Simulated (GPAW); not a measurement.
# AlCl3: G0W0 with GPAW, start to end, part 2 of 2

Wanted: ground state, empty states, screening and self-energy for AlCl3.

GPAW 26.7.0; LDA and many-body steps on it, plane waves. Known limits of the many-body steps: not at the basis limit.

So far. Step 3 (Bands along the symmetry lines): The gap is 5.463 eV, +0.011 eV from the run before at this level. Step 4 (Empty states on the mesh, 3×3×1 mesh, 444 bands): On this mesh the gap is 5.610 eV. The earlier step found 5.452 eV, so this mesh misses an edge.

### 5. Screening and self-energy, 3×3×1 mesh, 201 bands, screening to 36 eV

G0W0 replaces the xc potential by the self-energy, built once from these orbitals. Only a window of levels is corrected, while the sums run over the empty bands that the input names.

This step: G0W0 on LDA, plane waves, PAW.

Input file run.py:

```python
import json
import numpy as np
from gpaw.mpi import world
from gpaw.response.g0w0 import G0W0

gw = G0W0('full.gpw',
    filename='gw',
    kpts=[0],
    bands=(22, 26),
    ecut=36,
    nbands=201,
    truncation='2D',
    integrate_gamma='sphere',
    q0_correction=True,
    frequencies={'type': 'nonlinear', 'domega0': 0.15, 'omega2': 15.0},
    eta=0.1,
    nblocksmax=True)
gw.calculate()
res = {mode: {k: v for k, v in r.items() if k != 'sigma_eskwn'}
       for mode, r in gw.all_results.items()}

if world.rank == 0:
    with open('result.json', 'w') as f:
        json.dump(res, f, default=lambda x: x.tolist())
```

Launch:

```console
mpirun -n 8 gpaw python run.py
```

Numbers of over 12 decimals in the logs are rounded to 6 here.

The log of the run:

```text
Using integrator: PointIntegrator
NonLinearFrequencyDescriptor(from 0.000 to 49.988 eV, 141 points)
Nonperiodic BCs:  [False False  True]
Using integrator: PointIntegrator
NonLinearFrequencyDescriptor(from 0.000 to 49.988 eV, 141 points)
Nonperiodic BCs:  [False False  True]
Applying analytical 2D correction to W:
    Evaluating Gamma point contribution to W on a 29x29x1 grid
  ___  _ _ _
 |   || | | |
 | | || | | |
 |__ ||_____|
 |___|

BZ k-points: Symmetries present (total): 2

  [... matrices ...]
9 k-points: 3 x 3 x 1 Monkhorst-Pack grid
4 k-points in the irreducible part of the Brillouin zone
       k-points in crystal coordinates                weights
   0:     0.00000000    0.00000000    0.00000000          1/9
   1:     0.33333333   -0.33333333    0.00000000          2/9
   2:     0.33333333    0.00000000    0.00000000          4/9
   3:     0.33333333    0.33333333    0.00000000          2/9

Distributing spins, k-points and bands (1 x 1 x 4) over 1 process
Number of blocks: 8

Quasi particle states:
k-points (IBZ indices): [0]
Band range: (22, 26)
  [... matrices ...]
Computational parameters:
Plane wave cut-off: 36 eV
Number of bands: 201
Coulomb cutoff: 2D
Broadening: 0.1 eV

fxc modes: GW
Kernel: RPA
Using full-frequency real axis integration
Summing all q:

Calculating screened Coulomb potential
2D Coulomb truncation
NonLinearFrequencyDescriptor(from 0.000 to 49.988 eV, 141 points)
Removing empty qpoint cache files...

Calculating chi0 body with:
    Ground state adapter containing:
    Number of spins: 1
    Number of kpoints: 9
    Number of irreducible kpoints: 4
    Number of completely occupied states: 24
    Number of partially occupied states: 24
    Occupied states memory: 23.0712890625 M / cpu

    Linear response parametrization:
    q_c: [0.0, 0.0, 0.0]
    Number of frequency points: 141
    Planewave cutoff: 36.0
    Number of bands: 201
    Number of planewaves: 199
    Broadening (eta): 0.1
    comm.size: 8
    kncomm.size: 1
    blockcomm.size: 8

    Memory estimate of potentially large arrays:
        chi0_wGG: 10.650141 M / cpu
Integrating chi0 body.

Symmetries of q_c:
    Direct symmetries (Uq -> q): 2
    Indirect symmetries (TUq -> q): 2
In total 4 allowed symmetries.

  [... matrices ...]
4 groups of equivalent kpoints. 55.555556% reduction.

Integral kind: spectral function
Integrating chi0 head and wings.

Symmetries of q_c:
    Direct symmetries (Uq -> q): 2
    Indirect symmetries (TUq -> q): 2
In total 4 allowed symmetries.

  [... matrices ...]
4 groups of equivalent kpoints. 55.555556% reduction.

Integral kind: spectral function wings

Calculating chi0 body with:
    Ground state adapter containing:
    Number of spins: 1
    Number of kpoints: 9
    Number of irreducible kpoints: 4
    Number of completely occupied states: 24
    Number of partially occupied states: 24
    Occupied states memory: 23.0712890625 M / cpu

[... the further q-points ...]

Results:
f:      Occupation numbers
eps:     KS-eigenvalues [eV]
vxc:     KS vxc [eV]
exx:     Exact exchange [eV]
sigma:   Self-energies [eV]
dsigma:  Self-energy derivatives
Z:       Renormalization factors
qp:      QP-energies [eV]

k-point 0 (0): (0.000, 0.000, 0.000)                GW
band       f     eps     vxc     exx   sigma  dsigma       Z      qp
                                                                   GW
  22   1.000  -4.213 -17.604 -21.500   2.407  -0.219   0.820  -5.435
  23   1.000  -4.209 -17.611 -21.504   2.406  -0.217   0.822  -5.431
  24   0.000   1.401 -14.016  -8.708  -2.379  -0.184   0.845   3.876
  25   0.000   1.493 -13.251  -8.354  -2.489  -0.164   0.859   3.563
```

Wall time 29 s (8 MPI ranks of Arm Neoverse V2, shared host); peak memory 3.4 GiB.

This step gave:

```yaml
g0w0_gap_on_the_points_computed: 8.993 eV
least_direct_g0w0_gap_on_the_computed_points: 8.993 eV
z_at_the_valence_top: 0.8218
z_at_the_conduction_bottom: 0.8594
starting_gap_on_the_mesh: 5.610 eV
k_of_the_valence_top: 0, 0, 0
k_of_the_conduction_bottom: 0, 0, 0
```

The gap on the mesh goes from 5.61 eV to 8.99 eV, a correction of +3.38 eV. The start differs from the 5.45 eV found before because the two sample other k points.

Limits: finite bands, cutoff and mesh. v1 is the top filled band, c1 the lowest empty one. Levels before and after the correction, in eV, zero at the valence-band top of each column:

|  | conduction bottom | valence top |
| --- | --- | --- |
| Kohn-Sham | 5.61 | 0.00 |
| G0W0 | 8.99 | 0.00 |

|  | level | energy (eV) |
| --- | --- | --- |
| Kohn-Sham | Γ v2 | -0.005 |
| Kohn-Sham | Γ v1 | 0.000 |
| Kohn-Sham | Γ c1 | 5.610 |
| Kohn-Sham | Γ c2 | 5.702 |
| G0W0 | Γ v2 | -0.004 |
| G0W0 | Γ v1 | 0.000 |
| G0W0 | Γ c1 | 9.307 |
| G0W0 | Γ c2 | 8.993 |

### 6. Where the time went

Times are wall times on 8 MPI ranks of Arm Neoverse V2, shared host, good to a factor of about two.

| step | time | share | memory (GiB) |
| --- | --- | --- | --- |
| ground state | 30 s | 13 % | 2.1 |
| bands along the symmetry lines | 45 s | 19 % | 2 |
| empty states on the mesh | 2.1 min | 55 % | 3.0 |
| screening and self-energy | 29 s | 12 % | 3.4 |

### 7. Summary of results

| Quantity | Value |
| --- | --- |
| LDA gap | 5.45 eV, indirect (only 9 meV under the direct gap) |
| G0W0 gap on the mesh | 8.99 eV |
| G0W0 gap over the zone (rigid shift) | 8.84 eV |
| GW settings | 3×3×1 mesh, 201 bands, screening to 36 eV, full frequency, Hilbert transform |
| known limits | not at the basis limit |

G0W0 moves the gap on the mesh from 5.61 eV to 8.99 eV (+3.38 eV), with Z of 0.82 and 0.86 at the edges. The mesh misses the band edges by 0.16 eV in all; a rigid shift gives 8.84 eV for the zone. Only 1 of the mesh's irreducible points was corrected, so a valley elsewhere could overtake. The dearest step here is «empty states on the mesh». Bands and cutoff are finite, so the gap is not at the basis limit. The miss can reach some tenths of an eV and take either sign; the mesh is an error of its own. These stock PAW sets were not made for GW. In the G0W0 run levels were corrected at 1 k point alone, so a gap called «on the mesh» is the least over those, and an edge elsewhere would be missed. A denser mesh or path gives a starting gap of 5.45 eV: the GW mesh misses a band edge, so its gaps are not the fundamental one. Mesh or cutoff lie under what a gap needs, so these runs test behaviour and cost; their gaps are not to be quoted.

[Paths, hosts, dates, memory and timing lines, banners, echoed tables and standing remarks are left out of the program output.]

[Logs are printed without paths, hosts, clocks, repeated set-up lines and the standing remarks that a program may print on its own settings, such as how far it seeks lower states.]

[Runs of the session that timed out or met a known fault of the program may be left out.]

[Hosts, paths, dates, database ids (printed as entryN), source tags and the programs' standing remarks are cut or masked in the printed files.]
